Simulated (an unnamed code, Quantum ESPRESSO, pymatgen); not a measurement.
# How much do settings move the PBEsol cell of Te3As2 (Kalgoorlieite)?

The experiment: a structure determination of Te3As2 (Kalgoorlieite) (Inorganic Chemistry 54 9936 2015; from the Crystallography Open Database) gives coordinates of symmetry C2/m and, in the standard setting, a = 14.3370 Å, b = 4.0150 Å, c = 9.8870 Å, β = 95.06°, at 300 K. Of 3 other database entries left by a screen for date, conditions and known doubts (one for each paper, copies merged, outliers from papers on other subjects dropped), 3 agree within 0.3 % on the edges; their volumes differ by -0.3 to +0.5 %. The calculations give a static lattice, without the thermal and zero-point expansion that the measured cell holds, so a cell somewhat smaller than measured can be the better one. Before PBEsol is judged against this, how far do numerical settings move its result?

Method: plane-wave DFT, scalar-relativistic, without spin-orbit coupling; levels PBEsol, program as each step says, in the unnamed code.

**1. Set-up**

Symmetry: C2/m, No. 12, monoclinic system. The conventional cell has a = 14.337 Å, b = 4.015 Å, c = 9.887 Å, α = 90.00°, β = 95.06°, γ = 90.00°. Nearest to Te lie 3 As at 2.72 to 2.98 Å. Nearest to Te lie 1 As at 2.64 Å. Te has 3 As at 2.78 to 2.82 Å nearest. Nearest to As lie 3 Te at 2.64 to 2.72 Å. Nearest to As lie 6 Te at 2.78 to 2.98 Å. Farther neighbours and most contacts between anions are not listed.

Coordinates:

```cif
data_structure
_symmetry_space_group_name_H-M 'C2/m'
_symmetry_Int_Tables_number 12
_cell_length_a 14.3370
_cell_length_b 4.0150
_cell_length_c 9.8870
_cell_angle_alpha 90.000
_cell_angle_beta 95.060
_cell_angle_gamma 90.000
_cell_volume 566.91
loop_
_atom_site_label
_atom_site_type_symbol
_atom_site_symmetry_multiplicity
_atom_site_Wyckoff_symbol
_atom_site_fract_x
_atom_site_fract_y
_atom_site_fract_z
_atom_site_occupancy
Te1 Te 4 i 0.52890 0.50000 0.28840 1
Te2 Te 4 i 0.77800 0.00000 0.34060 1
Te3 Te 4 i 0.87470 0.50000 0.03630 1
As1 As 4 i 0.61290 0.00000 0.44040 1
As2 As 4 i 0.70100 0.50000 0.14080 1
```

**2. PBEsol, the base run**

The work starts with PBEsol at the base settings of this series. The cutoff is 420 eV.

input.yaml

```yaml
crystal:
  lattice:
    - [7.1685, -2.0075, 0.0]
    - [7.1685, 2.0075, 0.0]
    - [-0.8720225976, 0.0, 9.8484692003]
  atoms:
    - { symbol: Te, position: [0.0289, 0.0289, 0.2884] }
    - { symbol: Te, position: [0.9711, 0.9711, 0.7116] }
    - { symbol: Te, position: [0.778, 0.778, 0.3406] }
    - { symbol: Te, position: [0.222, 0.222, 0.6594] }
    - { symbol: Te, position: [0.3747, 0.3747, 0.0363] }
    - { symbol: Te, position: [0.6253, 0.6253, 0.9637] }
    - { symbol: As, position: [0.6129, 0.6129, 0.4404] }
    - { symbol: As, position: [0.3871, 0.3871, 0.5596] }
    - { symbol: As, position: [0.201, 0.201, 0.1408] }
    - { symbol: As, position: [0.799, 0.799, 0.8592] }
kpoints:
  mp_grid: { grid: [9, 9, 4] }
scf:
  occupations: { method: fermi_dirac, width: 0.05 }
hamiltonian:
  xc: pbesol
  pseudopotentials: { kind: paw, paw: { folder: soft_1 }, xc_functional: pbe }
relax:
  f_tol: 0.01
  max_steps: 60
  cell: { stress_tol: 0.02 }
output:
  forces: true
  stress: true
  write_density: true
  write_potential: true
  elf: true
  volumetric_format: npy
```

Started as:

```bash
$ dft run input.yaml --threads 8 --pin off --max-ram 16384MiB --backend cpu --events-out ev --progress --plain --runs-dir out
```

Numbers of over 12 decimals in the logs are rounded to 6 here.

The log of the run:

```text
Engine: dft, aarch64-unknown-linux-gnu
Pseudopotentials: kind: paw
Pseudopotential: Te, paw, valence charge 16, recommended cutoff 420 eV (normal), soft_1/Te.paw
Pseudopotential: As, paw, valence charge 15, recommended cutoff 420 eV (normal), soft_1/As.paw
Functional definition: PBEsol
  exchange = pbesol_x
  correlation = pbesol_c
Crystal: 10 atoms, lattice volume = 283.454 Å³
Basis set: ecut = 420 eV, 5555 PW (Γ), exchange–correlation on 100×100×144 points (8 copies of the dense FFT grid, shifted against one another)
Bands: 94, of which v1, the nominal top of the filled ones, is band 78 counted from 1 (77 counted from 0)
Symmetry: 4 space group operations
Space group: C2/m (ITA 12), of the structure as read, at distance tolerance 6.6e-5 Å
k-points: 95 of 324
Non-local potential: Te, projectors of the file, l = 0: 2, l = 1: 2, l = 2: 2, l = 3: 1
Non-local potential: As, projectors of the file, l = 0: 2, l = 1: 2, l = 2: 3, l = 3: 1
PAW form: soft (Blöchl's): semilocal exchange-correlation on the pseudo side does not see the compensation charge
PAW frozen core: Te, regenerated for the run's functional, and the local potential with it (the file was generated under x = pbe(κ = 0.804, μ = 0.219515), c = pbe(β = 0.066725))
PAW frozen core: As, regenerated for the run's functional, and the local potential with it (the file was generated under x = pbe(κ = 0.804, μ = 0.219515), c = pbe(β = 0.066725))
PAW one-centre angular grid: Te, 590 points (default); XC on 64 Gauss nodes
PAW one-centre angular grid: As, 590 points (default); XC on 64 Gauss nodes
Initial density: superposition of atomic densities (chi_scale 0.1, normalization cell, long waves kept (reshape's long-wave potential 0.04 eV rms))
Initial wavefunctions: pseudopotential atomic-orbital guess
Functional: x = pbesol(κ = 0.804, μ = 0.123457), c = pbesol(β = 0.046)
SCF iter   1: F=—  HF=-60662.004488 eV  |F-HF|=—  |Δ(HF+E_count)|=         —  Δρ=1.74e-2  dr2=9.97e-1  ethr=3.10e-3  ⟨swp⟩=6.8  Hψ=35040  notcnv=0  defer=115
preconditioner: auto → Resta (q_TF=auto, 2.470 Å⁻¹)  ε∞=4.5  [insulator: Δε(μ)=0.513 eV  Ē_g=8.796 eV  σ=0.050 eV  W_gap=0.99  n_scr=66 (ndim 8)  ℏωp=16.5 eV  f_vac=0.010  D(μ)=0.01/eV (n_scr^D=0)  ε∞_Penn≈4.5]
SCF iter   2: F=—  HF=-60661.846013 eV  |F-HF|=—  |Δ(HF+E_count)|=   1.58e-1  Δρ=9.48e-3  dr2=2.02e-1  ethr=6.39e-4  ⟨swp⟩=3.0  Hψ=12210  notcnv=0  defer=541
SCF iter   3: F=—  HF=-60661.817458 eV  |F-HF|=—  |Δ(HF+E_count)|=   2.86e-2  Δρ=3.26e-3  dr2=4.72e-2  ethr=1.29e-4  ⟨swp⟩=2.2  Hψ=13021  notcnv=0  defer=541
SCF iter   4: F=—  HF=-60661.810963 eV  |F-HF|=—  |Δ(HF+E_count)|=   6.49e-3  Δρ=7.60e-4  dr2=3.33e-3  ethr=3.02e-5  ⟨swp⟩=2.0  Hψ=13927  notcnv=0  defer=541
SCF iter   5: F=—  HF=-60661.810930 eV  |F-HF|=—  |Δ(HF+E_count)|=   3.26e-5  Δρ=2.64e-4  dr2=3.21e-4  ethr=2.14e-6  ⟨swp⟩=2.0  Hψ=9568  notcnv=0  defer=541
SCF iter   6: F=—  HF=-60661.810963 eV  |F-HF|=—  |Δ(HF+E_count)|=   3.27e-5  Δρ=1.06e-4  dr2=4.65e-5  ethr=2.06e-7  ⟨swp⟩=2.0  Hψ=12470  notcnv=0  defer=541
SCF iter   7: F=—  HF=-60661.811081 eV  |F-HF|=—  |Δ(HF+E_count)|=   1.18e-4  Δρ=3.60e-5  dr2=4.93e-6  ethr=2.98e-8  ⟨swp⟩=2.0  Hψ=13081  notcnv=0  defer=541
SCF iter   8: F=—  HF=-60661.811083 eV  |F-HF|=—  |Δ(HF+E_count)|=   2.51e-6  Δρ=1.09e-5  dr2=4.31e-7  ethr=3.16e-9  ⟨swp⟩=2.0  Hψ=12569  notcnv=0  defer=541
SCF iter   9: F=-60661.811084 eV  HF=-60661.811084 eV  |F-HF|=5.97e-8  |Δ(HF+E_count)|=   3.62e-7  Δρ=3.54e-6  dr2=5.77e-8  ethr=6.41e-11  ⟨swp⟩=9.2  Hψ=58983  notcnv=0
SCF 1 converged in 9 iterations: F = -60661.811084 eV  dr2 = 5.77e-8
  greatest PAW one-centre occupation: 0.999 electrons in one spin orbital (limit 2), on the As atom at site 9 (counted from 0), in its partial waves of l = 2
relax step   1: F+E_penalty+E_count = -60661.81108379 eV  Δ(F+E_penalty+E_count) = +0.000e0 eV  max|allowed force component| = 2.944e-1 eV/Å  Δτ_max = 0.0000 Å  P = -0.553 GPa  Ω = 283.454 Å³  (9 SCF iters, dr2 threshold 1.00e-7 eV, accepted)
[... from here on, the SCF cycles and remarks between the steps are left out ...]
relax step   2: F+E_penalty+E_count = -60661.82643779 eV  Δ(F+E_penalty+E_count) = -1.535e-2 eV  max|allowed force component| = 1.824e-1 eV/Å  Δτ_max = 0.0968 Å  P = +0.973 GPa  Ω = 271.618 Å³  energy of the carried Pulay correction = +2.313e-3 eV  (6 SCF iters, dr2 threshold 1.00e-6 eV, accepted)
relax step   3: F+E_penalty+E_count = -60661.86143826 eV  Δ(F+E_penalty+E_count) = -3.500e-2 eV  max|allowed force component| = 4.587e-2 eV/Å  Δτ_max = 0.0529 Å  P = +0.040 GPa  Ω = 277.005 Å³  energy of the carried Pulay correction = +1.248e-3 eV  (6 SCF iters, dr2 threshold 1.00e-6 eV, accepted)
relax step   4: F+E_penalty+E_count = -60661.86367141 eV  Δ(F+E_penalty+E_count) = -2.233e-3 eV  max|allowed force component| = 3.211e-2 eV/Å  Δτ_max = 0.0117 Å  P = +0.030 GPa  Ω = 276.039 Å³  energy of the carried Pulay correction = +1.438e-3 eV  (5 SCF iters, dr2 threshold 1.31e-7 eV, accepted)
relax step   5: F+E_penalty+E_count = -60661.86343370 eV  Δ(F+E_penalty+E_count) = +2.377e-4 eV  max|allowed force component| = 3.051e-2 eV/Å  Δτ_max = 0.0222 Å  P = -0.031 GPa  Ω = 276.371 Å³  energy of the carried Pulay correction = +1.373e-3 eV  (6 SCF iters, dr2 threshold 6.44e-8 eV, rejected (line search))
relax step   6: F+E_penalty+E_count = -60661.86479917 eV  Δ(F+E_penalty+E_count) = -1.128e-3 eV  max|allowed force component| = 1.253e-2 eV/Å  Δτ_max = 0.0087 Å  P = -0.012 GPa  Ω = 275.878 Å³  energy of the carried Pulay correction = +1.470e-3 eV  (10 SCF iters, accepted)
relax step   7: F+E_penalty+E_count = -60661.86513941 eV  Δ(F+E_penalty+E_count) = -3.402e-4 eV  max|allowed force component| = 5.785e-3 eV/Å  Δτ_max = 0.0107 Å  P = -0.012 GPa  Ω = 275.720 Å³  energy of the carried Pulay correction = +1.500e-3 eV  (6 SCF iters, dr2 threshold 9.81e-9 eV, accepted)
relax step   8: F+E_penalty+E_count = -60661.86510283 eV  Δ(F+E_penalty+E_count) = +3.658e-5 eV  max|allowed force component| = 8.395e-3 eV/Å  Δτ_max = 0.0041 Å  P = +0.024 GPa  Ω = 275.594 Å³  energy of the carried Pulay correction = +1.525e-3 eV  (7 SCF iters, dr2 threshold 1.80e-9 eV, rejected (line search))
relax step   9: F+E_penalty+E_count = -60661.86517405 eV  Δ(F+E_penalty+E_count) = -3.464e-5 eV  max|allowed force component| = 6.463e-4 eV/Å  Δτ_max = 0.0018 Å  P = -0.000 GPa  Ω = 275.683 Å³  energy of the carried Pulay correction = +1.508e-3 eV  (9 SCF iters, accepted)
relax step  10: F+E_penalty+E_count = -60661.86369670 eV  Δ(F+E_penalty+E_count) = +1.477e-3 eV  max|allowed force component| = 5.992e-4 eV/Å  Δτ_max = 0.0000 Å  P = -0.001 GPa  Ω = 275.683 Å³  stress off target by 3.24e-3 GPa  SCF on the basis re-selected at this cell (its energy is not comparable with the rows above)  (7 SCF iters)
basis re-selected at this cell: Δ(F+E_penalty+E_count) = +1.477e-3 eV, ΔP = -0.001 GPa vs the last step (what re-selecting the basis moved, of the pressure what is left beyond the Pulay correction that the steps carried, after the strain that the cell walked since its last selection, with what the two solves' SCF thresholds leave and, on support functions, any second-order correction that the steps lacked; it is no m [...]
SCF converged after 7 iterations
Free energy (F): -60661.863697 eV
Harris-Foulkes:  -60661.863697 eV  (|F-HF|=2.18e-11)
Internal energy: -60661.862741 eV  (E = F + TS)
E sigma→0 (E₀):  -60661.863219 eV
Entropy (-TS):   -0.000956 eV (-0.096 meV/atom)
Fermi energy:    9.639033 eV
--- Per-component energies (eV) ---
  E_band       = -2492.899919
  E_kinetic    = 1418.857756
  E_local      = -17769.622946  (includes V_loc(G=0)·N_el)
  E_nonlocal   = -1160.001695
  E_hartree    = 9371.889120
  E_xc         = -1009.128470
  E_vxc        = -905.918924  (∫ρ·V_xc dr)
  E_paw        = -35439.544147  (= ΣΔE_a)
  E_vpaw       = -2819.992865  (= ΣTr[D̂ρ^β])
  E_aug_tail   = 0.000484  (compensation charges beyond the density's cutoff)
  E_ewald      = -16080.427431
  E_core_change = 6.114588  (= ΣΔE_core)
  E_smearing   = -0.000956  (= −TS)
  E_closure    = -0.000000  (closes the sum)
  Σ components = -60661.863697   (vs F -60661.863697, Δ=0.00e0)
--- Forces (eV/Å), atoms counted from 1 ---
  atom   1  Te    -0.00013996     0.00000000     0.00004523
  atom   2  Te     0.00013996    -0.00000000    -0.00004523
  atom   3  Te    -0.00059917    -0.00000000    -0.00029116
  atom   4  Te     0.00059917     0.00000000     0.00029116
  atom   5  Te     0.00000113    -0.00000000     0.00024038
  atom   6  Te    -0.00000113     0.00000000    -0.00024038
  atom   7  As     0.00022827     0.00000000     0.00040211
  atom   8  As    -0.00022827    -0.00000000    -0.00040211
  atom   9  As    -0.00028384    -0.00000000     0.00036522
  atom  10  As     0.00028384     0.00000000    -0.00036522
  max |Σ_I F_I| component: 1.63e-19 eV/Å
--- Stress (GPa, compression-positive) ---
       -0.002381       0.000000      -0.001141
        0.000000       0.000969       0.000000
       -0.001141       0.000000      -0.001724
  P = ⅓ Tr σ = -0.0010 GPa (-0.010 kbar)
--- Band table (eV; the first three rows and the last of 95) ---
  k-point 0: bands = [... 74 lower, 8.6666, 8.9765, 9.0359, 9.0387, 10.6598, 10.7859, 10.9285, 11.0709, ... 12 higher]
  k-point 1: bands = [... 74 lower, 8.9115, 9.0170, 9.1976, 9.4487, 10.0228, 10.5430, 10.8553, 11.0218, ... 12 higher]
  k-point 2: bands = [... 74 lower, 8.8596, 9.0903, 9.1996, 9.2884, 10.2314, 10.4737, 10.5275, 10.8161, ... 12 higher]
  k-point 94: bands = [... 74 lower, 8.2701, 8.6147, 8.6982, 8.7748, 10.8681, 10.9686, 11.0082, 11.0618, ... 12 higher]
--- Relaxed structure (9 steps of the walk, 7 accepted, 1 SCFs on fresh bases) ---
  F+E_penalty+E_count = -60661.86369670 eV   max|allowed force component| = 5.992e-4 eV/Å   (the final SCF, on the basis selected at the relaxed cell)
  cell:  # Å, volume = 275.6830 Å³
    - [7.070690, -2.012886, -0.066679]
    - [7.070690, 2.012886, -0.066679]
    - [-0.951731, -3.4307304427245976e-17, 9.693963]
  atoms:
    - { symbol: Te, position: [0.029242, 0.029242, 0.285283] }
    - { symbol: Te, position: [0.970758, 0.970758, 0.714717] }
    - { symbol: Te, position: [0.781678, 0.781678, 0.340781] }
    - { symbol: Te, position: [0.218322, 0.218322, 0.659219] }
    - { symbol: Te, position: [0.376647, 0.376647, 0.038263] }
    - { symbol: Te, position: [0.623353, 0.623353, 0.961737] }
    - { symbol: As, position: [0.615352, 0.615352, 0.447615] }
    - { symbol: As, position: [0.384648, 0.384648, 0.552385] }
    - { symbol: As, position: [0.200473, 0.200473, 0.141432] }
    - { symbol: As, position: [0.799527, 0.799527, 0.858568] }
```

Run time: 3 min. Hardware: 8 threads of Arm Neoverse V2, shared host; peak memory 2.4 GiB.

The PAW files were generated with PBE; the program regenerates their frozen core and local potential for this functional.

Step by step:

| step | energy less that of the first step (eV) | largest force component (eV/Å) | pressure (GPa) | volume (Å³) |
| --- | --- | --- | --- | --- |
| 1 | 0.0000 | 0.2944 | -0.55 | 283.45 |
| 2 | -0.0154 | 0.1824 | 0.97 | 271.62 |
| 3 | -0.0504 | 0.0459 | 0.04 | 277.01 |
| 4 | -0.0526 | 0.0321 | 0.03 | 276.04 |
| 5 | -0.0523 | 0.0305 | -0.03 | 276.37 |
| 6 | -0.0537 | 0.0125 | -0.01 | 275.88 |
| 7 | -0.0541 | 0.0058 | -0.01 | 275.72 |
| 8 | -0.0540 | 0.0084 | 0.02 | 275.59 |
| 9 | -0.0541 | 0.0006 | 0.00 | 275.68 |
| 10* | -0.0526 | 0.0006 | 0.00 | 275.68 |

Relaxation steps marked * repeat the geometry before them on a plane-wave basis chosen anew for their cell, so energy and pressure can jump there. Relaxation steps 5, 8 were tried and not accepted.

Forces are held to the 4 operations that the run works with; a distortion that breaks them can't arise in this run.

| cell as run | before | after | change |
| --- | --- | --- | --- |
| a (Å) | 7.444 | 7.352 | -1.2 % |
| b (Å) | 7.444 | 7.352 | -1.2 % |
| c (Å) | 9.887 | 9.741 | -1.5 % |
| α (°) | 94.87 | 95.91 | +1.1 % |
| β (°) | 94.87 | 95.91 | +1.1 % |
| γ (°) | 31.29 | 31.78 | +1.6 % |
| volume (Å³/atom) | 28.35 | 27.57 | -2.7 % |

The atoms that moved most (Å, as changes of fractional coordinates times the final cell):

| atom | dx | dy | dz | length |
| --- | --- | --- | --- | --- |
| As8 | -0.028 | 0.000 | -0.070 | 0.075 |
| As7 | 0.028 | 0.000 | 0.070 | 0.075 |
| Te3 | 0.052 | 0.000 | 0.001 | 0.052 |
| Te4 | -0.052 | 0.000 | -0.001 | 0.052 |
| Te5 | 0.026 | 0.000 | 0.019 | 0.032 |
| Te6 | -0.026 | 0.000 | -0.019 | 0.032 |
| Te2 | -0.008 | 0.000 | 0.030 | 0.031 |
| Te1 | 0.008 | 0.000 | -0.030 | 0.031 |

The relaxed structure:

```xyz
10
Lattice="7.0707 -2.0129 -0.0667 7.0707 2.0129 -0.0667 -0.9517 0.0000 9.6940" Properties=species:S:1:pos:R:3 pbc="T T T"
Te    0.1420    0.0000    2.7616
Te   13.0476    0.0000    6.7990
Te   10.7297    0.0000    3.1993
Te    2.4600    0.0000    6.3613
Te    5.2899    0.0000    0.3207
Te    7.8998    0.0000    9.2399
As    8.2759    0.0000    4.2571
As    4.9137    0.0000    5.3035
As    2.7004    0.0000    1.3443
As   10.4893    0.0000    8.2163
```

Conventional cell: a = 14.1420 Å (-1.36 %), b = 4.0258 Å (+0.27 %), c = 9.7406 Å (-1.48 %), β = 96.15° (+1.09°); volume 27.568 Å³ an atom.

PBEsol: volume error -2.7 %.

**3. PBEsol, k-mesh 4×4×2**

This run takes the base input with another k-mesh, to see whether the cell has converged in Brillouin-zone sampling.

input.yaml: that of step 2 with these lines changed.

```diff
@@ -17,3 +17,3 @@
 kpoints:
-  mp_grid: { grid: [9, 9, 4] }
+  mp_grid: { grid: [4, 4, 2] }
 scf:
@@ -30,5 +30 @@
   stress: true
-  write_density: true
-  write_potential: true
-  elf: true
-  volumetric_format: npy
```

The log of the run:

```text
[...]
Crystal: 10 atoms, lattice volume = 283.454 Å³
Basis set: ecut = 420 eV, 5555 PW (Γ), exchange–correlation on 100×100×144 points (8 copies of the dense FFT grid, shifted against one another)
Bands: 94, of which v1, the nominal top of the filled ones, is band 78 counted from 1 (77 counted from 0)
Symmetry: 4 space group operations
[...]
k-points: 14 of 32
[...]
- { symbol: Te, position: [0.782488, 0.782488, 0.341000] }
    - { symbol: Te, position: [0.217512, 0.217512, 0.659000] }
    - { symbol: Te, position: [0.377173, 0.377173, 0.037504] }
    - { symbol: Te, position: [0.622827, 0.622827, 0.962496] }
    - { symbol: As, position: [0.616073, 0.616073, 0.448915] }
    - { symbol: As, position: [0.383927, 0.383927, 0.551085] }
    - { symbol: As, position: [0.200387, 0.200387, 0.141809] }
    - { symbol: As, position: [0.799613, 0.799613, 0.858191] }
[key lines of the parts left out:]
SCF converged after 7 iterations
Free energy (F): -60661.866705 eV
Fermi energy:    9.595839 eV
P = ⅓ Tr σ = 0.0023 GPa (0.023 kbar)
```

It took 18 s on 8 threads; peak memory 1.4 GiB.

Conventional cell: a = 14.1060 Å (-1.61 %), b = 4.0188 Å (+0.10 %), c = 9.7615 Å (-1.27 %), β = 96.28° (+1.22°); volume 27.503 Å³ an atom.

PBEsol, k-mesh 4×4×2: volume error -3.0 %, against -2.7 % for PBEsol; the edges move by 0.25 % at most.

**4. PBEsol, k-mesh 7×7×3**

This run takes the base input with another k-mesh, to see whether the cell has converged in Brillouin-zone sampling.

input.yaml: that of step 3 with these lines changed.

```diff
@@ -17,3 +17,3 @@
 kpoints:
-  mp_grid: { grid: [4, 4, 2] }
+  mp_grid: { grid: [7, 7, 3] }
 scf:
```

The log of the run:

```text
[...]
Crystal: 10 atoms, lattice volume = 283.454 Å³
Basis set: ecut = 420 eV, 5555 PW (Γ), exchange–correlation on 100×100×144 points (8 copies of the dense FFT grid, shifted against one another)
Bands: 94, of which v1, the nominal top of the filled ones, is band 78 counted from 1 (77 counted from 0)
Symmetry: 4 space group operations
[...]
k-points: 44 of 147
[...]
- { symbol: Te, position: [0.781922, 0.781922, 0.341028] }
    - { symbol: Te, position: [0.218078, 0.218078, 0.658972] }
    - { symbol: Te, position: [0.376704, 0.376704, 0.037548] }
    - { symbol: Te, position: [0.623296, 0.623296, 0.962452] }
    - { symbol: As, position: [0.614989, 0.614989, 0.446649] }
    - { symbol: As, position: [0.385011, 0.385011, 0.553351] }
    - { symbol: As, position: [0.201114, 0.201114, 0.141792] }
    - { symbol: As, position: [0.798886, 0.798886, 0.858208] }
[key lines of the parts left out:]
SCF converged after 7 iterations
Free energy (F): -60661.868790 eV
Fermi energy:    9.667574 eV
P = ⅓ Tr σ = -0.0119 GPa (-0.119 kbar)
```

Wall time 41 s (8 threads); peak memory 1.8 GiB.

Conventional cell: a = 14.1316 Å (-1.43 %), b = 4.0267 Å (+0.29 %), c = 9.7443 Å (-1.44 %), β = 96.17° (+1.11°); volume 27.564 Å³ an atom.

PBEsol, k-mesh 7×7×3: volume error -2.8 %, against -2.7 % for PBEsol; the edges move by 0.07 % at most.

(Continued in part 2 of 2.)

[Logs are printed without paths, hosts, clocks, repeated set-up lines and the standing remarks that a program may print on its own settings, such as how far it seeks lower states.]

[Hosts, paths, dates, database ids (printed as entryN), source tags and the programs' standing remarks are cut or masked in the printed files.]

[Quantum ESPRESSO's closing line is left out.]

[This study's Quantum ESPRESSO runs used version 7.5.]
